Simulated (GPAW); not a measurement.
CsPbF3 (Pm-3m), treated twice.

```xyz
5
Lattice="4.7748 0.0000 0.0000 0.0000 4.7748 0.0000 0.0000 0.0000 4.7748" Properties=species:S:1:pos:R:3 pbc="T T T"
Cs    2.3874    2.3874    2.3874
Pb    0.0000    0.0000    0.0000
F     2.3874    0.0000    0.0000
F     0.0000    2.3874    0.0000
F     0.0000    0.0000    2.3874
```

The cell and positions come from the Crystallography Open Database and are kept as given unless a step says otherwise. Spin-orbit coupling is left out unless a run names it.

The first (GPAW, G0W0 on LDA, PAW, 2×2×2 mesh, 170 bands, screening to 78 eV, Godby-Needs plasmon pole) moved the gap on the mesh from 2.39 eV to 3.96 eV.

Q: What gap does the second give (GPAW, G0W0 on LDA, extrapolated in the cutoff, PAW, 2×2×2 mesh, screening to 130 eV, Godby-Needs plasmon pole)?

4.21 eV, that is +0.25 eV from the first. 

These stock PAW sets were not made for GW.

In the G0W0, extrapolated in the cutoff run levels were corrected at 2 k points alone, so a gap called «on the mesh» is the least over those, and an edge elsewhere would be missed.

Wall times in the study that this comes from, which may hold more runs than are used here (GPAW, LDA, CsPbF3, 5 atoms, cutoff 600 eV), all on 4 MPI ranks of Arm Neoverse V1, shared host:

| run | k-mesh | bands | screening cutoff | frequencies | wall time |
| --- | --- | --- | --- | --- | --- |
| SCF | 6×6×6 | – | – | – | 13 s |
| states at fixed density | 2×2×2 | 376 | – | – | 55 s |
| G0W0 | 2×2×2 | 170 | 78 eV | plasmon pole | 18 s |
| G0W0 | 2×2×2 | – | 130 eV | plasmon pole | 89 s |

Each time is that of one step. Some steps read the files of earlier runs, which need not all be listed here.

[Paths, hosts, dates, memory and timing lines, banners, echoed tables and standing remarks are left out of the program output.]

[Logs are printed without paths, hosts, clocks, repeated set-up lines and the standing remarks that a program may print on its own settings, such as how far it seeks lower states.]

[Runs of the session that timed out or met a known fault of the program may be left out.]

[Hosts, paths, dates, database ids (printed as entryN), source tags and the programs' standing remarks are cut or masked in the printed files.]
